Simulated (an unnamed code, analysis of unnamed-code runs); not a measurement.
# MgIn2S4 (Fd-3m), nudged elastic band: V_S hop (3.8 Å) (q = 0)

Wanted: path and barrier of a jump of S in MgIn2S4 (Fd-3m) at charge 0. The case: V_S hop (3.8 Å), in a cell of 56 host atoms with 1 S taken out.

Method: plane-wave PAW DFT, PBEsol; nudged elastic band between two relaxed defect structures, in the unnamed code.

**1. The starting structure**

The cell holds 55 atoms: 8 Mg, 16 In and 31 S. Its edges and angles: a = 10.758 Å, b = 10.758 Å, c = 10.758 Å, α = 90.0°, β = 90.0°, γ = 90.0°. It derives from MgIn2S4 (space group Fd-3m). Nearest the centre at fractional (0.625, 0.507, 0.243): In12 at 1.79 Å, S54 at 1.90 Å, Mg4 at 3.08 Å, Mg7 at 3.08 Å, S26 at 3.17 Å, S36 at 3.17 Å, In13 at 3.29 Å, In20 at 3.30 Å.

The cell's shortest repeat is 10.8 Å.

**2. Relaxation of the start point, charge 0**

The ends come first: from an unrelaxed start the top is counted from too high an energy, and the barrier comes out too low. Small random displacements break the symmetry of the ideal sites, so that the defect can distort if it gains by it.

File q0.start/input.yaml:

```yaml
crystal:
  lattice:
    - [10.75817507, 0.0, 0.0]
    - [0.0, 10.75817507, 0.0]
    - [0.0, 0.0, 10.75817507]
  atoms:
    - { symbol: Mg, position: [0.0, 0.0, 0.5] }
    - { symbol: Mg, position: [0.0, 0.5, 0.0] }
    - { symbol: Mg, position: [0.5, 0.0, 0.0] }
    - { symbol: Mg, position: [0.5, 0.5, 0.5] }
    - { symbol: Mg, position: [0.25, 0.25, 0.75] }
    - { symbol: Mg, position: [0.25, 0.75, 0.25] }
    - { symbol: Mg, position: [0.75, 0.25, 0.25] }
    - { symbol: Mg, position: [0.75, 0.75, 0.75] }
    - { symbol: In, position: [0.125, 0.125, 0.125] }
    - { symbol: In, position: [0.125, 0.625, 0.625] }
    - { symbol: In, position: [0.625, 0.125, 0.625] }
    - { symbol: In, position: [0.625, 0.625, 0.125] }
    - { symbol: In, position: [0.375, 0.375, 0.125] }
    - { symbol: In, position: [0.375, 0.875, 0.625] }
    - { symbol: In, position: [0.875, 0.375, 0.625] }
    - { symbol: In, position: [0.875, 0.875, 0.125] }
    - { symbol: In, position: [0.375, 0.125, 0.375] }
    - { symbol: In, position: [0.375, 0.625, 0.875] }
    - { symbol: In, position: [0.875, 0.125, 0.875] }
    - { symbol: In, position: [0.875, 0.625, 0.375] }
    - { symbol: In, position: [0.125, 0.375, 0.375] }
    - { symbol: In, position: [0.125, 0.875, 0.875] }
    - { symbol: In, position: [0.625, 0.375, 0.875] }
    - { symbol: In, position: [0.625, 0.875, 0.375] }
    - { symbol: S, position: [0.38230708, 0.11769292, 0.61769292] }
    - { symbol: S, position: [0.38230708, 0.61769292, 0.11769292] }
    - { symbol: S, position: [0.88230708, 0.11769292, 0.11769292] }
    - { symbol: S, position: [0.88230708, 0.61769292, 0.61769292] }
    - { symbol: S, position: [0.36769292, 0.36769292, 0.36769292] }
    - { symbol: S, position: [0.36769292, 0.86769292, 0.86769292] }
    - { symbol: S, position: [0.86769292, 0.36769292, 0.86769292] }
    - { symbol: S, position: [0.86769292, 0.86769292, 0.36769292] }
    - { symbol: S, position: [0.36769292, 0.13230708, 0.13230708] }
    - { symbol: S, position: [0.36769292, 0.63230708, 0.63230708] }
    - { symbol: S, position: [0.86769292, 0.13230708, 0.63230708] }
    - { symbol: S, position: [0.86769292, 0.63230708, 0.13230708] }
    - { symbol: S, position: [0.11769292, 0.11769292, 0.88230708] }
    - { symbol: S, position: [0.11769292, 0.61769292, 0.38230708] }
    - { symbol: S, position: [0.61769292, 0.11769292, 0.38230708] }
    - { symbol: S, position: [0.61769292, 0.61769292, 0.88230708] }
    - { symbol: S, position: [0.38230708, 0.38230708, 0.88230708] }
    - { symbol: S, position: [0.38230708, 0.88230708, 0.38230708] }
    - { symbol: S, position: [0.88230708, 0.38230708, 0.38230708] }
    - { symbol: S, position: [0.88230708, 0.88230708, 0.88230708] }
    - { symbol: S, position: [0.13230708, 0.36769292, 0.13230708] }
    - { symbol: S, position: [0.13230708, 0.86769292, 0.63230708] }
    - { symbol: S, position: [0.63230708, 0.36769292, 0.63230708] }
    - { symbol: S, position: [0.63230708, 0.86769292, 0.13230708] }
    - { symbol: S, position: [0.13230708, 0.13230708, 0.36769292] }
    - { symbol: S, position: [0.13230708, 0.63230708, 0.86769292] }
    - { symbol: S, position: [0.63230708, 0.13230708, 0.86769292] }
    - { symbol: S, position: [0.11769292, 0.38230708, 0.61769292] }
    - { symbol: S, position: [0.11769292, 0.88230708, 0.11769292] }
    - { symbol: S, position: [0.61769292, 0.38230708, 0.11769292] }
    - { symbol: S, position: [0.61769292, 0.88230708, 0.61769292] }
basis:
  ecutwfc: 420
  xc_grid: 2
hamiltonian:
  xc: pbesol
kpoints:
  mp_grid: { grid: [1, 1, 1] }
scf:
  occupations: { method: fixed }
  max_iter: 150
output:
  forces: true
relax:
  f_tol: 0.015
  max_steps: 70
  random_displacement: { amplitude: 0.03, seed: 3784 }
```

The run is started by

```bash
$ dft run input.yaml --threads 4 --pin off --max-ram 7536MiB --backend cpu --events-out ev --progress --plain --runs-dir out
```

Numbers of over 12 decimals in the logs are rounded to 6 here.

The program printed:

```text
[... repeated set-up lines and file paths are left out, and long positions are rounded to six places ...]
The last accepted step is kept in <dir> (removed where the run ends without a failure and the disk answers)
Engine: dft, x86_64-unknown-linux-gnu
Pseudopotentials: kind: paw
Pseudopotential: Mg, paw, valence charge 10, recommended cutoff 420 eV (normal), Mg.paw
Pseudopotential: In, paw, valence charge 13, recommended cutoff 420 eV (normal), In.paw
Pseudopotential: S, paw, valence charge 6, recommended cutoff 420 eV (normal), S.paw
Functional definition: PBEsol
  exchange = pbesol_x
  correlation = pbesol_c
Crystal: 55 atoms, lattice volume = 1245.133 Å³
Basis set: ecut = 420 eV, 24303 PW (Γ), exchange–correlation on 144×144×144 points (8 copies of the dense FFT grid, shifted against one another)
Bands: 292, of which v1, the nominal top of the filled ones, is band 237 counted from 1 (236 counted from 0)
Symmetry: 1 space group operations
k-points: 1
Non-local potential: Mg, projectors of the file, l = 0: 3, l = 1: 2, l = 2: 1
Non-local potential: In, projectors of the file, l = 0: 2, l = 1: 2, l = 2: 2, l = 3: 2
Non-local potential: S, projectors of the file, l = 0: 2, l = 1: 2, l = 2: 2
PAW form: soft (Blöchl's): semilocal exchange-correlation on the pseudo side does not see the compensation charge
PAW frozen core: Mg, regenerated for the run's functional, and the local potential with it (the file was generated under x = pbe(κ = 0.804, μ = 0.219515), c = pbe(β = 0.066725))
PAW frozen core: In, regenerated for the run's functional, and the local potential with it (the file was generated under x = pbe(κ = 0.804, μ = 0.219515), c = pbe(β = 0.066725))
PAW frozen core: S, regenerated for the run's functional, and the local potential with it (the file was generated under x = pbe(κ = 0.804, μ = 0.219515), c = pbe(β = 0.066725))
PAW one-centre angular grid: Mg, 110 points (default); XC on 64 Gauss nodes
PAW one-centre angular grid: In, 590 points (default); XC on 64 Gauss nodes
PAW one-centre angular grid: S, 110 points (default); XC on 64 Gauss nodes
Initial density: superposition of atomic densities (neutral atoms: chi_scale 0, normalization atom), corrected by the library's trained network
Initial wavefunctions: pseudopotential atomic-orbital guess
Functional: x = pbesol(κ = 0.804, μ = 0.123457), c = pbesol(β = 0.046)
SCF iter   1: F=—  HF=-131178.426752 eV  |F-HF|=—  |Δ(HF+E_count)|=         —  Δρ=4.84e-3  dr2=6.66e-1  ethr=1.77e-3  ⟨swp⟩=5.0  Hψ=829  notcnv=0  defer=52
preconditioner: auto → Resta (q_TF=auto, 2.323 Å⁻¹)  ε∞=3.7  [insulator: Δε(μ)=0.853 eV  Ē_g=12.998 eV  n_scr=250 (ndim 8)  ℏωp=21.3 eV  f_vac=0.027  ε∞_Penn≈3.7]
SCF iter   2: F=—  HF=-131178.275840 eV  |F-HF|=—  |Δ(HF+E_count)|=   1.51e-1  Δρ=1.95e-3  dr2=8.04e-2  ethr=1.40e-4  ⟨swp⟩=3.0  Hψ=442  notcnv=0  defer=53
SCF iter   3: F=—  HF=-131178.256787 eV  |F-HF|=—  |Δ(HF+E_count)|=   1.91e-2  Δρ=5.60e-4  dr2=7.60e-3  ethr=1.70e-5  ⟨swp⟩=2.0  Hψ=364  notcnv=0  defer=52
SCF iter   4: F=—  HF=-131178.256427 eV  |F-HF|=—  |Δ(HF+E_count)|=   3.60e-4  Δρ=1.97e-4  dr2=1.04e-3  ethr=1.60e-6  ⟨swp⟩=2.0  Hψ=473  notcnv=0  defer=52
SCF iter   5: F=—  HF=-131178.255600 eV  |F-HF|=—  |Δ(HF+E_count)|=   8.27e-4  Δρ=6.08e-5  dr2=9.78e-5  ethr=2.20e-7  ⟨swp⟩=2.0  Hψ=383  notcnv=0  defer=52
SCF iter   6: F=—  HF=-131178.255612 eV  |F-HF|=—  |Δ(HF+E_count)|=   1.18e-5  Δρ=2.25e-5  dr2=1.01e-5  ethr=2.06e-8  ⟨swp⟩=2.0  Hψ=338  notcnv=0  defer=52
SCF iter   7: F=-131178.255620 eV  HF=-131178.255620 eV  |F-HF|=8.04e-8  |Δ(HF+E_count)|=   8.25e-6  Δρ=6.66e-6  dr2=1.16e-6  ethr=1.19e-9  ⟨swp⟩=4.0  Hψ=790  notcnv=0
SCF 1 converged in 7 iterations: F = -131178.255620 eV  dr2 = 1.16e-6
  greatest PAW one-centre occupation: 1.000 electrons in one spin orbital (limit 2), on the Mg atom at site 5 (counted from 0), in its partial waves of l = 0
relax step   1: F+E_penalty+E_count = -131178.25561996 eV  Δ(F+E_penalty+E_count) = +0.000e0 eV  max|allowed force component| = 3.603e-1 eV/Å  Δτ_max = 0.0000 Å  (7 SCF iters, dr2 threshold 5.63e-6 eV, accepted)
[... the SCF cycles and remarks between the steps are left out from here to the last step ...]
relax step   2: F+E_penalty+E_count = -131178.41019955 eV  Δ(F+E_penalty+E_count) = -1.546e-1 eV  max|allowed force component| = 3.083e-1 eV/Å  Δτ_max = 0.1048 Å  (6 SCF iters, dr2 threshold 8.12e-6 eV, accepted)
relax step   3: F+E_penalty+E_count = -131178.48398668 eV  Δ(F+E_penalty+E_count) = -7.379e-2 eV  max|allowed force component| = 8.770e-2 eV/Å  Δτ_max = 0.0443 Å  (6 SCF iters, dr2 threshold 5.94e-6 eV, accepted)
relax step   4: F+E_penalty+E_count = -131178.49087690 eV  Δ(F+E_penalty+E_count) = -6.890e-3 eV  max|allowed force component| = 4.438e-2 eV/Å  Δτ_max = 0.0132 Å  (6 SCF iters, dr2 threshold 6.22e-7 eV, accepted)
relax step   5: F+E_penalty+E_count = -131178.49279993 eV  Δ(F+E_penalty+E_count) = -1.923e-3 eV  max|allowed force component| = 2.277e-2 eV/Å  Δτ_max = 0.0426 Å  (7 SCF iters, accepted)
SCF iter   1: F=—  HF=-131178.495862 eV  |F-HF|=—  |Δ(HF+E_count)|=         —  Δρ=6.25e-4  dr2=2.90e-3  ethr=7.38e-6  ⟨swp⟩=6.0  Hψ=710  notcnv=0  defer=53
SCF iter   2: F=—  HF=-131178.495055 eV  |F-HF|=—  |Δ(HF+E_count)|=   8.07e-4  Δρ=2.70e-4  dr2=4.69e-4  ethr=6.12e-7  ⟨swp⟩=2.0  Hψ=521  notcnv=0  defer=52
SCF iter   3: F=—  HF=-131178.494979 eV  |F-HF|=—  |Δ(HF+E_count)|=   7.68e-5  Δρ=6.43e-5  dr2=4.28e-5  ethr=9.90e-8  ⟨swp⟩=2.0  Hψ=470  notcnv=0  defer=51
SCF iter   4: F=—  HF=-131178.493973 eV  |F-HF|=—  |Δ(HF+E_count)|=   1.01e-3  Δρ=1.32e-5  dr2=6.20e-6  ethr=9.03e-9  ⟨swp⟩=2.0  Hψ=470  notcnv=0  defer=51
SCF iter   5: F=—  HF=-131178.493972 eV  |F-HF|=—  |Δ(HF+E_count)|=   6.48e-7  Δρ=4.39e-6  dr2=3.61e-7  ethr=1.31e-9  ⟨swp⟩=2.0  Hψ=326  notcnv=0  defer=51
SCF iter   6: F=-131178.493972 eV  HF=-131178.493972 eV  |F-HF|=1.62e-8  |Δ(HF+E_count)|=   1.22e-7  Δρ=1.46e-6  dr2=5.82e-8  ethr=2.11e-11  ⟨swp⟩=4.0  Hψ=894  notcnv=0
SCF 6 converged in 6 iterations: F = -131178.493972 eV  dr2 = 5.82e-8
relax step   6: F+E_penalty+E_count = -131178.49397228 eV  Δ(F+E_penalty+E_count) = -1.172e-3 eV  max|allowed force component| = 5.322e-3 eV/Å  Δτ_max = 0.0168 Å  (6 SCF iters, accepted)
SCF converged after 6 iterations
Free energy (F): -131178.493972 eV
Harris-Foulkes:  -131178.493972 eV  (|F-HF|=1.62e-8)
Internal energy: -131178.493972 eV  (E = F + TS)
E sigma→0 (E₀):  -131178.493972 eV
Fermi energy:    6.712352 eV
--- Per-component energies (eV) ---
  E_band       = -3732.088867
  E_kinetic    = 7834.785639
  E_local      = -39525.003360  (includes V_loc(G=0)·N_el)
  E_nonlocal   = 7581.858368
  E_hartree    = 15132.213320
  E_xc         = -6615.509831
  E_vxc        = -4595.607977  (∫ρ·V_xc dr)
  E_paw        = -85756.952568  (= ΣΔE_a)
  E_vpaw       = -5292.549264  (= ΣTr[D̂ρ^β])
  E_aug_tail   = 0.000433  (compensation charges beyond the density's cutoff)
  E_ewald      = -29836.051739
  E_core_change = 6.165766  (= ΣΔE_core)
  E_smearing   = -0.000000  (= −TS)
  E_closure    = 0.000000  (closes the sum)
  Σ components = -131178.493972   (vs F -131178.493972, Δ=0.00e0)
--- Forces (eV/Å), atoms counted from 1 ---
  atom   1  Mg     0.00061925    -0.00206216    -0.00380680
  atom   2  Mg    -0.00011043    -0.00064252    -0.00269491
  [... 1 atom left out ...]
  atom   4  Mg    -0.00223330    -0.00481014    -0.00085389
  [... 2 atoms left out ...]
  atom   7  Mg     0.00201257    -0.00045963    -0.00379603
  [... 4 atoms left out ...]
  atom  12  In    -0.00306745    -0.00414081     0.00174456
  atom  13  In    -0.00336406     0.00322620    -0.00315594
  [... 6 atoms left out ...]
  atom  20  In     0.00232577     0.00025041     0.00258381
  [... 5 atoms left out ...]
  atom  26  S      0.00002512     0.00267489     0.00217154
  [... 2 atoms left out ...]
  atom  29  S      0.00236638    -0.00013123     0.00260583
  [... 6 atoms left out ...]
  atom  36  S     -0.00177211    -0.00092405     0.00179288
  [... 6 atoms left out ...]
  atom  43  S     -0.00098469     0.00233180    -0.00110908
  [... 10 atoms left out ...]
  atom  54  S      0.00289173     0.00259129     0.00304052
  [... 1 atom left out ...]
  max |Σ_I F_I| component: 8.68e-5 eV/Å
--- Relaxed structure (6 steps of the walk, 6 accepted, 0 SCFs on fresh bases) ---
  F+E_penalty+E_count = -131178.49397228 eV   max|allowed force component| = 5.322e-3 eV/Å
  atoms:
    - { symbol: Mg, position: [0.001420, 0.001254, 0.500456] }
    - { symbol: Mg, position: [0.000377, 0.499714, -3.5734881652541515e-5] }
    [... 1 atom left out ...]
    - { symbol: Mg, position: [0.500375, 0.501055, 0.500184] }
    [... 2 atoms left out ...]
    - { symbol: Mg, position: [0.748397, 0.247484, 0.251994] }
    [... 4 atoms left out ...]
    - { symbol: In, position: [0.626039, 0.626973, 0.122354] }
    - { symbol: In, position: [0.375616, 0.375453, 0.125786] }
    [... 6 atoms left out ...]
    - { symbol: In, position: [0.876490, 0.626764, 0.374611] }
    [... 5 atoms left out ...]
    - { symbol: S, position: [0.384520, 0.618647, 0.121518] }
    [... 2 atoms left out ...]
    - { symbol: S, position: [0.370027, 0.369454, 0.368135] }
    [... 6 atoms left out ...]
    - { symbol: S, position: [0.866828, 0.633047, 0.133446] }
    [... 6 atoms left out ...]
    - { symbol: S, position: [0.878689, 0.384977, 0.382001] }
    [... 10 atoms left out ...]
    - { symbol: S, position: [0.618443, 0.385192, 0.121604] }
    [... 1 atom left out ...]
```

Run time: 18 s. Hardware: 4 threads of Intel Xeon 6975P-C (Granite Rapids), shared host; peak memory 1.3 GiB; 64 s of CPU time.

The steps of the relaxation:

| step | energy less that of the first step (eV) | largest force component (eV/Å) |
| --- | --- | --- |
| 1 | 0.0000 | 0.3603 |
| 2 | -0.1546 | 0.3083 |
| 3 | -0.2284 | 0.0877 |
| 4 | -0.2353 | 0.0444 |
| 5 | -0.2372 | 0.0228 |
| 6 | -0.2384 | 0.0053 |

The atoms that moved most (Å, from the sites as typed, ahead of the random displacement, the mean shift of all atoms taken out):

| atom | dx | dy | dz | length |
| --- | --- | --- | --- | --- |
| In24 | -0.002 | -0.077 | 0.001 | 0.077 |
| S39 | 0.002 | -0.070 | -0.001 | 0.070 |
| S54 | 0.008 | 0.029 | 0.039 | 0.049 |
| S43 | -0.039 | 0.027 | -0.007 | 0.048 |
| S26 | 0.024 | 0.009 | 0.038 | 0.045 |
| S28 | -0.037 | 0.008 | -0.020 | 0.042 |
| In12 | 0.011 | 0.020 | -0.032 | 0.039 |
| Mg7 | -0.018 | -0.029 | 0.018 | 0.038 |

Neighbours of S54 at the end:

| atom | distance (Å) |
| --- | --- |
| Mg7 | 2.473 |
| In12 | 2.602 |
| In13 | 2.615 |
| In23 | 2.649 |
| S26 | 3.555 |
| S40 | 3.574 |
| S41 | 3.605 |
| S29 | 3.769 |
| S36 | 3.777 |
| S33 | 3.820 |

Read from the output:

| Quantity | Value |
| --- | --- |
| free energy | -131178.4940 eV |
| r.m.s. move of the farther half of the atoms | 0.01550 Å |
| largest move from the ideal geometry of this structure, a common shift of the far atoms taken out | 0.07376 Å |

The relaxation gained 0.238 eV and ended with a largest force component of 0.0053 eV/Å.

**3. Relaxation of the end point, charge 0**

The end point is relaxed in the same cell and settings, so that the two energies compare. Atoms more than 3.2 Å from the middle of the hop start where the first relaxation left them, the nearer ones on or close to their ideal places, with small random displacements.

File q0.end/input.yaml:

```yaml
crystal:
  lattice:
    - [10.75817507, 0.0, 0.0]
    - [0.0, 10.75817507, 0.0]
    - [0.0, 0.0, 10.75817507]
  atoms:
    - { symbol: Mg, position: [0.0012765, 0.00092813, 0.50025154] }
    - { symbol: Mg, position: [0.00023347, 0.49938814, -0.00024044] }
[... 1 atom line left out ...]
    - { symbol: Mg, position: [0.5, 0.5, 0.5] }
[... 2 atom lines left out ...]
    - { symbol: Mg, position: [0.75, 0.25, 0.25] }
[... 4 atom lines left out ...]
    - { symbol: In, position: [0.625, 0.625, 0.125] }
    - { symbol: In, position: [0.37547244, 0.3751267, 0.12558114] }
[... 6 atom lines left out ...]
    - { symbol: In, position: [0.87634666, 0.62643852, 0.37440644] }
[... 5 atom lines left out ...]
    - { symbol: S, position: [0.38230708, 0.61769292, 0.11769292] }
[... 2 atom lines left out ...]
    - { symbol: S, position: [0.36988355, 0.36912827, 0.36793054] }
[... 6 atom lines left out ...]
    - { symbol: S, position: [0.86769292, 0.63230708, 0.13230708] }
[... 3 atom lines left out ...]
    - { symbol: S, position: [0.61672146, 0.61645107, 0.88327946] }
[... 2 atom lines left out ...]
    - { symbol: S, position: [0.87854611, 0.38465145, 0.38179639] }
[... 4 atom lines left out ...]
    - { symbol: S, position: [0.63221317, 0.86711529, 0.13212095] }
[... 5 atom lines left out ...]
    - { symbol: S, position: [0.632116, 0.632116, 0.367884] }
    - { symbol: S, position: [0.61765225, 0.87864568, 0.61725261] }
basis:
  ecutwfc: 420
  xc_grid: 2
hamiltonian:
  xc: pbesol
kpoints:
  mp_grid: { grid: [1, 1, 1] }
scf:
  occupations: { method: fixed }
  max_iter: 150
output:
  forces: true
relax:
  f_tol: 0.015
  max_steps: 70
  random_displacement: { amplitude: 0.01, seed: 3784 }
```

The program printed:

```text
[...]
Crystal: 55 atoms, lattice volume = 1245.133 Å³
Basis set: ecut = 420 eV, 24303 PW (Γ), exchange–correlation on 144×144×144 points (8 copies of the dense FFT grid, shifted against one another)
Bands: 292, of which v1, the nominal top of the filled ones, is band 237 counted from 1 (236 counted from 0)
Symmetry: 1 space group operations
k-points: 1
[...]
SCF iter   1: F=—  HF=-131178.542392 eV  |F-HF|=—  |Δ(HF+E_count)|=         —  Δρ=4.82e-3  dr2=6.41e-1  ethr=1.77e-3  ⟨swp⟩=5.0  Hψ=829  notcnv=0  defer=52
[...]
SCF iter   7: F=-131178.375880 eV  HF=-131178.375880 eV  |F-HF|=4.52e-8  |Δ(HF+E_count)|=   7.07e-6  Δρ=5.79e-6  dr2=8.59e-7  ethr=1.19e-9  ⟨swp⟩=4.0  Hψ=789  notcnv=0
SCF 1 converged in 7 iterations: F = -131178.375880 eV  dr2 = 8.59e-7
[...]
--- Relaxed structure (6 steps of the walk, 6 accepted, 0 SCFs on fresh bases) ---
  F+E_penalty+E_count = -131178.49347795 eV   max|allowed force component| = 1.014e-2 eV/Å
  atoms:
    - { symbol: Mg, position: [-0.000134, -0.000188, 0.500140] }
    - { symbol: Mg, position: [0.002465, 0.498770, 0.000891] }
    [... 1 atom left out ...]
    - { symbol: Mg, position: [0.500455, 0.499283, 0.502681] }
[...]
- { symbol: Mg, position: [0.748765, 0.250716, 0.249346] }
[...]
- { symbol: In, position: [0.624394, 0.624939, 0.124093] }
    - { symbol: In, position: [0.376893, 0.375298, 0.124611] }
[...]
- { symbol: In, position: [0.875395, 0.624877, 0.374628] }
[...]
- { symbol: S, position: [0.383019, 0.617188, 0.117904] }
    [... 2 atoms left out ...]
    - { symbol: S, position: [0.370946, 0.367796, 0.366376] }
    [... 6 atoms left out ...]
    - { symbol: S, position: [0.865953, 0.629019, 0.131697] }
    [... 6 atoms left out ...]
    - { symbol: S, position: [0.880361, 0.382219, 0.380504] }
    [... 10 atoms left out ...]
    - { symbol: S, position: [0.632014, 0.628202, 0.365802] }
    [... 1 atom left out ...]
[key lines of the parts left out:]
SCF converged after 3 iterations
Free energy (F): -131178.493478 eV
Fermi energy:    6.712012 eV
```

Elapsed: 16 s, on 4 threads; peak memory 1.3 GiB; 57 s of CPU time.

Relaxation path:

| step | energy less that of the first step (eV) | largest force component (eV/Å) |
| --- | --- | --- |
| 1 | 0.0000 | 0.3928 |
| 2 | -0.0931 | 0.1311 |
| 3 | -0.1140 | 0.0648 |
| 4 | -0.1165 | 0.0340 |
| 5 | -0.1176 | 0.0101 |
| 6 | -0.1176 | 0.0101 |

The atoms that moved most (Å, from the sites as typed, ahead of the random displacement):

| atom | dx | dy | dz | length |
| --- | --- | --- | --- | --- |
| S39 | -0.001 | 0.084 | -0.021 | 0.086 |
| In24 | -0.002 | 0.061 | 0.002 | 0.061 |
| S47 | 0.004 | -0.020 | 0.057 | 0.060 |
| S51 | -0.013 | 0.010 | 0.046 | 0.049 |
| S54 | -0.001 | -0.043 | -0.024 | 0.049 |
| S31 | -0.015 | -0.004 | 0.043 | 0.045 |
| S55 | -0.009 | 0.043 | 0.000 | 0.044 |
| Mg3 | 0.008 | -0.038 | 0.018 | 0.043 |

Neighbours of S54 at the end:

| atom | distance (Å) |
| --- | --- |
| Mg4 | 2.469 |
| In12 | 2.602 |
| In20 | 2.620 |
| In24 | 2.642 |
| S36 | 3.561 |
| S48 | 3.572 |
| S32 | 3.602 |
| S43 | 3.764 |
| S26 | 3.782 |
| S28 | 3.812 |

Numbers from this step:

| Property | Result |
| --- | --- |
| free energy | -131178.4935 eV |
| r.m.s. move of the farther half of the atoms | 0.01579 Å |
| largest move from the ideal geometry of this structure, a common shift of the far atoms taken out | 0.05109 Å |

The relaxation gained 0.118 eV and ended with a largest force component of 0.010 eV/Å. The end lies within 1 meV of the start.

(Part 1 of 3 ends here.)

[Logs are printed without paths, hosts, clocks, repeated set-up lines and the standing remarks that a program may print on its own settings, such as how far it seeks lower states.]

[Hosts, paths, dates, database ids (printed as entryN), source tags and the programs' standing remarks are cut or masked in the printed files.]
